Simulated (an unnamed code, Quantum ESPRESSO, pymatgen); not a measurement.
# Which functional reproduces the cell of Si3N4?

The experiment: a structure determination of Si3N4 (doi:10.1016/0272-8842(95)95885-L, 1995; from the Crystallography Open Database) gives coordinates of symmetry P6_3/m and, in the standard setting, a = 7.6093 Å, c = 2.9079 Å; the temperature isn't stated. Of 1 other database entry left by a screen for date, conditions and known doubts (one for each paper, copies merged, outliers from papers on other subjects dropped), 1 agrees within 0.3 % on the edges; its volume differs by +0.3 %. The database also has entries of this formula in P31c, P6_3 and Fd-3m, which weren't examined. The runs start from another database entry of the same phase, not among these (a = 7.6044 Å, c = 2.9063 Å). The calculations give a static lattice, without the thermal and zero-point expansion that the measured cell holds, so a cell somewhat smaller than measured can be the better one. How near does each level of theory come, and at what cost?

Program: the unnamed code. Level of theory: plane-wave DFT, scalar-relativistic, without spin-orbit coupling; levels PBE, LDA and PBEsol-D3(BJ), program as each step says. Results are calculated unless marked as measured.

## (1) The starting structure

Symmetry: P6_3/m, No. 176, hexagonal system. The conventional cell has a = 7.604 Å, b = 7.604 Å, c = 2.906 Å, α = 90.00°, β = 90.00°, γ = 120.00°. Nearest to Si lie 4 N at 1.73 to 1.74 Å. N has 3 Si at 1.74 Å nearest. Nearest to N lie 3 Si at 1.73 Å. Farther neighbours and most contacts between anions are not listed.

As a file:

```cif
data_structure
_symmetry_space_group_name_H-M 'P 1'
_symmetry_Int_Tables_number 1
_cell_length_a 7.6044
_cell_length_b 7.6044
_cell_length_c 2.9063
_cell_angle_alpha 90.000
_cell_angle_beta 90.000
_cell_angle_gamma 120.000
_cell_volume 145.55
loop_
_atom_site_label
_atom_site_type_symbol
_atom_site_fract_x
_atom_site_fract_y
_atom_site_fract_z
_atom_site_occupancy
Si1 Si 0.76848 0.17456 0.25000 1
Si2 Si 0.59392 0.76848 0.75000 1
Si3 Si 0.82544 0.59392 0.25000 1
Si4 Si 0.23152 0.82544 0.75000 1
Si5 Si 0.40608 0.23152 0.25000 1
Si6 Si 0.17456 0.40608 0.75000 1
N7 N 0.03050 0.33024 0.25000 1
N8 N 0.70026 0.03050 0.75000 1
N9 N 0.66976 0.70026 0.25000 1
N10 N 0.96950 0.66976 0.75000 1
N11 N 0.29974 0.96950 0.25000 1
N12 N 0.33024 0.29974 0.75000 1
N13 N 0.66667 0.33333 0.25000 1
N14 N 0.33333 0.66667 0.75000 1
```

## (2) PBE, the base run

The work starts with PBE at the base settings of this series. The cutoff is 420 eV.

input.yaml reads:

```yaml
crystal:
  lattice:
    - [7.6044, 0.0, 0.0]
    - [-3.8022, 6.5856035805, 0.0]
    - [0.0, 0.0, 2.9063]
  atoms:
    - { symbol: Si, position: [0.768477, 0.174557, 0.25] }
    - { symbol: Si, position: [0.59392, 0.768477, 0.75] }
    - { symbol: Si, position: [0.825443, 0.59392, 0.25] }
    - { symbol: Si, position: [0.231523, 0.825443, 0.75] }
    - { symbol: Si, position: [0.40608, 0.231523, 0.25] }
    - { symbol: Si, position: [0.174557, 0.40608, 0.75] }
    - { symbol: "N", position: [0.0305, 0.33024, 0.25] }
    - { symbol: "N", position: [0.70026, 0.0305, 0.75] }
    - { symbol: "N", position: [0.66976, 0.70026, 0.25] }
    - { symbol: "N", position: [0.9695, 0.66976, 0.75] }
    - { symbol: "N", position: [0.29974, 0.9695, 0.25] }
    - { symbol: "N", position: [0.33024, 0.29974, 0.75] }
    - { symbol: "N", position: [0.6666666667, 0.3333333333, 0.25] }
    - { symbol: "N", position: [0.3333333333, 0.6666666667, 0.75] }
kpoints:
  mp_grid: { grid: [4, 4, 9] }
scf:
  occupations: { method: fermi_dirac, width: 0.05 }
hamiltonian:
  xc: pbe
  pseudopotentials: { kind: paw }
relax:
  f_tol: 0.01
  max_steps: 60
  cell: { stress_tol: 0.02 }
output:
  forces: true
  stress: true
```

Command:

```bash
$ dft run input.yaml --threads 4 --pin off --max-ram 8192MiB --backend cpu --events-out ev --progress --plain --runs-dir out
```

Numbers of over 12 decimals in the logs are rounded to 6 here.

Output:

```text
Engine: dft, aarch64-unknown-linux-gnu
Pseudopotentials: kind: paw
Pseudopotential: Si, paw, valence charge 4, recommended cutoff 420 eV (normal), Si.paw
Pseudopotential: N, paw, valence charge 5, recommended cutoff 420 eV (normal), N.paw
Functional definition: PBE
  parameter kappa = 0.804
  parameter beta = 0.066725
  exchange = pbe_x(kappa = kappa, mu = beta*pi^2/3)
  correlation = pbe_c(beta = beta)
Crystal: 14 atoms, lattice volume = 145.546 Å³
Basis set: ecut = 420 eV, 2823 PW (Γ), exchange–correlation on 108×108×40 points (8 copies of the dense FFT grid, shifted against one another)
Bands: 46, of which v1, the nominal top of the filled ones, is band 32 counted from 1 (31 counted from 0)
Symmetry: 12 space group operations
Space group: P63/m (ITA 176), of the structure as read, at distance tolerance 5.3e-5 Å
k-points: 20 of 144
Non-local potential: Si, projectors of the file, l = 0: 2, l = 1: 2, l = 2: 2
Non-local potential: N, projectors of the file, l = 0: 2, l = 1: 2, l = 2: 1
PAW form: soft (Blöchl's): semilocal exchange-correlation on the pseudo side does not see the compensation charge
PAW one-centre angular grid: Si, 110 points (default); XC on 64 Gauss nodes
PAW one-centre angular grid: N, 110 points (default); XC on 64 Gauss nodes
Initial density: superposition of atomic densities (neutral atoms: chi_scale 0, normalization atom), corrected by the library's trained network
Initial wavefunctions: pseudopotential atomic-orbital guess
Functional: x = pbe(κ = 0.804, μ = 0.219515), c = pbe(β = 0.066725)
SCF iter   1: F=—  HF=-6901.750559 eV  |F-HF|=—  |Δ(HF+E_count)|=         —  Δρ=1.51e-3  dr2=1.06e-3  ethr=1.77e-3  ⟨swp⟩=7.3  Hψ=4846  notcnv=0  defer=15
preconditioner: auto → Resta (q_TF=auto, 2.379 Å⁻¹)  ε∞=3.9  [insulator: Δε(μ)=4.359 eV  Ē_g=14.356 eV  σ=0.050 eV  W_gap=1.00  n_scr=32 (ndim 8)  ℏωp=24.6 eV  f_vac=0.034  D(μ)=0.00/eV (n_scr^D=0)  ε∞_Penn≈3.9]
SCF iter   2: F=—  HF=-6901.752712 eV  |F-HF|=—  |Δ(HF+E_count)|=   2.15e-3  Δρ=8.45e-4  dr2=4.02e-4  ethr=1.66e-6  ⟨swp⟩=2.9  Hψ=1869  notcnv=0  defer=43
SCF iter   3: F=—  HF=-6901.753523 eV  |F-HF|=—  |Δ(HF+E_count)|=   8.11e-4  Δρ=1.41e-4  dr2=2.23e-5  ethr=6.28e-7  ⟨swp⟩=2.0  Hψ=1359  notcnv=0  defer=43
SCF iter   4: F=—  HF=-6901.753480 eV  |F-HF|=—  |Δ(HF+E_count)|=   4.26e-5  Δρ=5.46e-5  dr2=4.36e-6  ethr=3.49e-8  ⟨swp⟩=2.9  Hψ=1526  notcnv=0  defer=43
SCF iter   5: F=—  HF=-6901.753485 eV  |F-HF|=—  |Δ(HF+E_count)|=   4.91e-6  Δρ=2.42e-5  dr2=9.27e-7  ethr=6.82e-9  ⟨swp⟩=2.2  Hψ=1286  notcnv=0  defer=43
SCF iter   6: F=—  HF=-6901.753486 eV  |F-HF|=—  |Δ(HF+E_count)|=   2.55e-7  Δρ=7.99e-6  dr2=1.05e-7  ethr=1.45e-9  ⟨swp⟩=2.0  Hψ=1325  notcnv=0  defer=43
SCF iter   7: F=-6901.753486 eV  HF=-6901.753486 eV  |F-HF|=5.50e-9  |Δ(HF+E_count)|=   1.95e-7  Δρ=2.51e-6  dr2=8.56e-9  ethr=1.56e-10  ⟨swp⟩=4.9  Hψ=2972  notcnv=0
SCF 1 converged in 7 iterations: F = -6901.753486 eV  dr2 = 8.56e-9
  greatest PAW one-centre occupation: 0.792 electrons in one spin orbital (limit 2), on the N atom at site 13 (counted from 0), in its partial waves of l = 0
relax step   1: F+E_penalty+E_count = -6901.75348580 eV  Δ(F+E_penalty+E_count) = +0.000e0 eV  max|allowed force component| = 4.640e-2 eV/Å  Δτ_max = 0.0000 Å  P = +5.574 GPa  Ω = 145.546 Å³  (7 SCF iters, dr2 threshold 1.00e-7 eV, accepted)
[...]
relax step   2: F+E_penalty+E_count = -6901.79056551 eV  Δ(F+E_penalty+E_count) = -3.708e-2 eV  max|allowed force component| = 3.112e-2 eV/Å  Δτ_max = 0.0040 Å  P = +2.693 GPa  Ω = 147.195 Å³  energy of the carried Pulay correction = -4.765e-3 eV  (5 SCF iters, dr2 threshold 1.40e-6 eV, accepted)
[...]
relax step   3: F+E_penalty+E_count = -6901.79935691 eV  Δ(F+E_penalty+E_count) = -8.791e-3 eV  max|allowed force component| = 8.293e-3 eV/Å  Δτ_max = 0.0010 Å  P = +0.098 GPa  Ω = 148.723 Å³  energy of the carried Pulay correction = -9.132e-3 eV  (5 SCF iters, dr2 threshold 1.40e-6 eV, accepted)
[...]
relax step   4: F+E_penalty+E_count = -6901.79925880 eV  Δ(F+E_penalty+E_count) = +9.811e-5 eV  max|allowed force component| = 3.249e-3 eV/Å  Δτ_max = 0.0007 Å  P = +0.004 GPa  Ω = 148.773 Å³  energy of the carried Pulay correction = -9.275e-3 eV  (5 SCF iters, dr2 threshold 2.98e-8 eV, accepted)
[...]
relax step   5: F+E_penalty+E_count = -6901.80975435 eV  Δ(F+E_penalty+E_count) = -1.050e-2 eV  max|allowed force component| = 3.337e-3 eV/Å  Δτ_max = 0.0000 Å  P = +0.125 GPa  Ω = 148.773 Å³  stress off target by 1.42e-1 GPa  SCF on the basis re-selected at this cell (its energy is not comparable with the rows above)  (6 SCF iters)
[...]
relax step   6: F+E_penalty+E_count = -6901.80957845 eV  Δ(F+E_penalty+E_count) = +1.759e-4 eV  max|allowed force component| = 2.899e-4 eV/Å  Δτ_max = 0.0003 Å  P = +0.002 GPa  Ω = 148.847 Å³  energy of the carried Pulay correction = -2.105e-4 eV  (4 SCF iters, dr2 threshold 5.02e-8 eV, accepted)
[...]
relax step   7: F+E_penalty+E_count = -6901.80993407 eV  Δ(F+E_penalty+E_count) = -3.556e-4 eV  max|allowed force component| = 2.910e-4 eV/Å  Δτ_max = 0.0000 Å  P = +0.004 GPa  Ω = 148.847 Å³  stress off target by 5.12e-3 GPa  SCF on the basis re-selected at this cell (its energy is not comparable with the rows above)  (6 SCF iters)
basis re-selected at this cell: Δ(F+E_penalty+E_count) = -3.556e-4 eV, ΔP = +0.001 GPa vs the last step (what re-selecting the basis moved, of the pressure what is left beyond the Pulay correction that the steps carried, after the strain that the cell walked since its last selection, with what the two solves' SCF thresholds leave and, on support functions, any second-order correction that the steps lacked; it is no m [...]
SCF converged after 6 iterations
Free energy (F): -6901.809934 eV
Harris-Foulkes:  -6901.809934 eV  (|F-HF|=5.46e-12)
Internal energy: -6901.809934 eV  (E = F + TS)
E sigma→0 (E₀):  -6901.809934 eV
Fermi energy:    10.171290 eV
--- Per-component energies (eV) ---
  E_band       = 50.673179
  E_kinetic    = 1346.409576
  E_local      = -2166.779604  (includes V_loc(G=0)·N_el)
  E_nonlocal   = 508.099730
  E_hartree    = 723.209331
  E_xc         = -825.420285
  E_vxc        = -910.060946  (∫ρ·V_xc dr)
  E_paw        = -4099.825377  (= ΣΔE_a)
  E_vpaw       = -173.414999  (= ΣTr[D̂ρ^β])
  E_aug_tail   = 0.000832  (compensation charges beyond the density's cutoff)
  E_ewald      = -2387.504136
  E_smearing   = -0.000000  (= −TS)
  E_closure    = 0.000000  (closes the sum)
  Σ components = -6901.809934   (vs F -6901.809934, Δ=0.00e0)
--- Forces (eV/Å), atoms counted from 1 ---
  atom   1  Si    -0.00005341    -0.00029095    -0.00000000
  atom   2  Si     0.00022526    -0.00019173     0.00000000
  atom   3  Si     0.00027868     0.00009922     0.00000000
  atom   4  Si     0.00005341     0.00029095     0.00000000
  atom   5  Si    -0.00022526     0.00019173    -0.00000000
  atom   6  Si    -0.00027868    -0.00009922    -0.00000000
  atom   7  N      0.00021715     0.00011726     0.00000000
  atom   8  N      0.00000702     0.00024668     0.00000000
  atom   9  N     -0.00021012     0.00012942     0.00000000
  atom  10  N     -0.00021715    -0.00011726    -0.00000000
  atom  11  N     -0.00000702    -0.00024668     0.00000000
  atom  12  N      0.00021012    -0.00012942    -0.00000000
  atom  13  N     -0.00000000     0.00000000    -0.00000000
  atom  14  N      0.00000000    -0.00000000     0.00000000
  max |Σ_I F_I| component: 3.47e-18 eV/Å
--- Stress (GPa, compression-positive) ---
        0.003284       0.000000       0.000000
       -0.000000       0.003284       0.000000
        0.000000       0.000000       0.005118
  P = ⅓ Tr σ = 0.0039 GPa (0.039 kbar)
--- Relaxed structure (5 steps of the walk, 5 accepted, 2 SCFs on fresh bases) ---
  F+E_penalty+E_count = -6901.80993407 eV   max|allowed force component| = 2.910e-4 eV/Å   (the final SCF, on the basis selected at the relaxed cell)
  cell:  # Å, volume = 148.8466 Å³
    - [7.663647, -8.586680637275537e-19, 0]
    - [-3.831823, 6.636913, 0]
    - [0, 0, 2.926424]
  atoms:
    - { symbol: Si, position: [0.768912, 0.175013, 0.25] }
    - { symbol: Si, position: [0.593899, 0.768912, 0.75] }
    - { symbol: Si, position: [0.824987, 0.593899, 0.25] }
    - { symbol: Si, position: [0.231088, 0.824987, 0.75] }
    - { symbol: Si, position: [0.406101, 0.231088, 0.25] }
    - { symbol: Si, position: [0.175013, 0.406101, 0.75] }
    - { symbol: N, position: [0.030833, 0.330001, 0.25] }
    - { symbol: N, position: [0.700832, 0.030833, 0.75] }
    - { symbol: N, position: [0.669999, 0.700832, 0.25] }
    - { symbol: N, position: [0.969167048107, 0.669999, 0.75] }
    - { symbol: N, position: [0.299168, 0.969167048107, 0.25] }
    - { symbol: N, position: [0.330001, 0.299168, 0.75] }
    - { symbol: N, position: [0.666667, 0.333333, 0.25] }
    - { symbol: N, position: [0.333333, 0.666667, 0.75] }
```

The job ended after 15 s (4 threads of Arm Neoverse V1, shared host; peak memory 0.55 GiB).

Relaxation path:

```
step  energy less that of the first step (eV)  largest force component (eV/Å)  pressure (GPa)  volume (Å³)
   1                                   0.0000                          0.0464            5.57       145.55
   2                                  -0.0371                          0.0311            2.69       147.20
   3                                  -0.0459                          0.0083            0.10       148.72
   4                                  -0.0458                          0.0032            0.00       148.77
  5*                                  -0.0563                          0.0033            0.12       148.77
   6                                  -0.0561                          0.0003            0.00       148.85
  7*                                  -0.0564                          0.0003            0.00       148.85
```

Relaxation steps marked * repeat the geometry before them on a plane-wave basis chosen anew for their cell, so energy and pressure can jump there.

Forces are held to the 12 operations that the run works with; a distortion that breaks them can't arise in this run.

```
conventional cell, symmetrised  before  after  change
                         a (Å)   7.604  7.664  +0.8 %
                         b (Å)   7.604  7.664  +0.8 %
                         c (Å)   2.906  2.926  +0.7 %
              volume (Å³/atom)   10.40  10.63  +2.3 %
```

The relaxed structure:

```
Si N
1.0
     7.66365    0.00000    0.00000
    -3.83182    6.63691    0.00000
     0.00000    0.00000    2.92642
Si N
6 8
Direct
  0.76891 0.17501 0.25000
  0.59390 0.76891 0.75000
  0.82499 0.59390 0.25000
  0.23109 0.82499 0.75000
  0.40610 0.23109 0.25000
  0.17501 0.40610 0.75000
  0.03083 0.33000 0.25000
  0.70083 0.03083 0.75000
  0.67000 0.70083 0.25000
  0.96917 0.67000 0.75000
  0.29917 0.96917 0.25000
  0.33000 0.29917 0.75000
  0.66667 0.33333 0.25000
  0.33333 0.66667 0.75000
```

Conventional cell: a = 7.6636 Å (+0.71 %), c = 2.9264 Å (+0.64 %); volume 10.632 Å³ an atom.

PBE: volume error +2.1 %.

## (3) LDA

LDA binds too strongly as a rule, so it should give a small cell.

Changes to input.yaml since step 2:

```diff
@@ -25,3 +25,3 @@
 hamiltonian:
-  xc: pbe
+  xc: lda
   pseudopotentials: { kind: paw }
```

Output:

```text
[...]
Crystal: 14 atoms, lattice volume = 145.546 Å³
Basis set: ecut = 420 eV, 2823 PW (Γ)
Bands: 46, of which v1, the nominal top of the filled ones, is band 32 counted from 1 (31 counted from 0)
Symmetry: 12 space group operations
[...]
k-points: 20 of 144
[...]
- { symbol: N, position: [0.029515, 0.330133, 0.250000] }
    - { symbol: N, position: [0.699382, 0.029515, 0.750000] }
    - { symbol: N, position: [0.669867, 0.699382, 0.250000] }
    - { symbol: N, position: [0.970485, 0.669867, 0.750000] }
    - { symbol: N, position: [0.300618, 0.970485, 0.250000] }
    - { symbol: N, position: [0.330133, 0.300618, 0.750000] }
    - { symbol: N, position: [0.666667, 0.333333, 0.250000] }
    - { symbol: N, position: [0.333333, 0.666667, 0.750000] }
[key lines of the parts left out:]
SCF converged after 5 iterations
Free energy (F): -6660.711256 eV
Fermi energy:    10.306939 eV
P = ⅓ Tr σ = -0.0017 GPa (-0.017 kbar)
```

Run time: 14 s. Hardware: 4 threads; peak memory 0.52 GiB; 52 s of CPU time.

The PAW files were generated with PBE; the program regenerates their frozen core and local potential for this functional.

Conventional cell: a = 7.5736 Å (-0.47 %), c = 2.8914 Å (-0.57 %); volume 10.259 Å³ an atom.

LDA: volume error -1.5 %, against +2.1 % for PBE; the edges move by 1.20 % at most.

(Part 1 of 2 ends here.)

[Logs are printed without paths, hosts, clocks, repeated set-up lines and the standing remarks that a program may print on its own settings, such as how far it seeks lower states.]

[Hosts, paths, dates, database ids (printed as entryN), source tags and the programs' standing remarks are cut or masked in the printed files.]

[Quantum ESPRESSO's closing line is left out.]

[This study's Quantum ESPRESSO runs used version 7.5.]
